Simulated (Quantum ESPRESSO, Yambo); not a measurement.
Four G0W0 runs on CdTe (F-43m).

```cif
data_structure
_symmetry_space_group_name_H-M 'P 1'
_symmetry_Int_Tables_number 1
_cell_length_a 4.5821
_cell_length_b 4.5821
_cell_length_c 4.5821
_cell_angle_alpha 60.000
_cell_angle_beta 60.000
_cell_angle_gamma 60.000
_cell_volume 68.02
loop_
_atom_site_label
_atom_site_type_symbol
_atom_site_fract_x
_atom_site_fract_y
_atom_site_fract_z
_atom_site_occupancy
Cd1 Cd 0.00000 0.00000 0.00000 1
Te2 Te 0.25000 0.25000 0.25000 1
```

The cell and positions come from the Crystallography Open Database and are kept as given unless a step says otherwise. Spin-orbit coupling is left out unless a run names it.

Program: Yambo 5.3.0; PBE start, 4×4×4 mesh, Godby-Needs plasmon pole.

| bands | screening cutoff (eV) | gap on the mesh (eV) |
| --- | --- | --- |
| 93 | 149.7 | 1.525 |
| 305 | 149.7 | 1.561 |
| 93 | 244.9 | 1.533 |

Question: If the two steps added up, what gap would 305 bands at 244.9 eV give? Do they add up?

From the first row, the second adds +0.036 eV and the third +0.008 eV, so the sum predicts 1.525 +0.036 +0.008 = 1.569 eV. The run gave 1.563 eV, −0.006 eV from that. The steps nearly add up here.

Limits: not at the basis limit; no spin-orbit coupling; coarse k mesh.

Wall times in the study that this comes from, which may hold more runs than are used here (PBE, CdTe, 2 atoms, cutoff 94 Ry), all on 4 MPI ranks of Arm Neoverse V1, shared host:

| program | run | k-mesh | bands | wall time |
| --- | --- | --- | --- | --- |
| Quantum ESPRESSO's pw.x | SCF | 6×6×6 | – | 18 s |
| Quantum ESPRESSO's pw.x | states at fixed density | 4×4×4 | 305 | 68 s |

Each time is that of one step. Some steps read the files of earlier runs, which need not all be listed here.

[Paths, hosts, dates, memory and timing lines, banners, echoed tables and standing remarks are left out of the program output.]

[Logs are printed without paths, hosts, clocks, repeated set-up lines and the standing remarks that a program may print on its own settings, such as how far it seeks lower states.]

[Runs of the session that timed out or met a known fault of the program may be left out.]

[Hosts, paths, dates, database ids (printed as entryN), source tags and the programs' standing remarks are cut or masked in the printed files.]

[This study's Quantum ESPRESSO runs used version 7.5.]
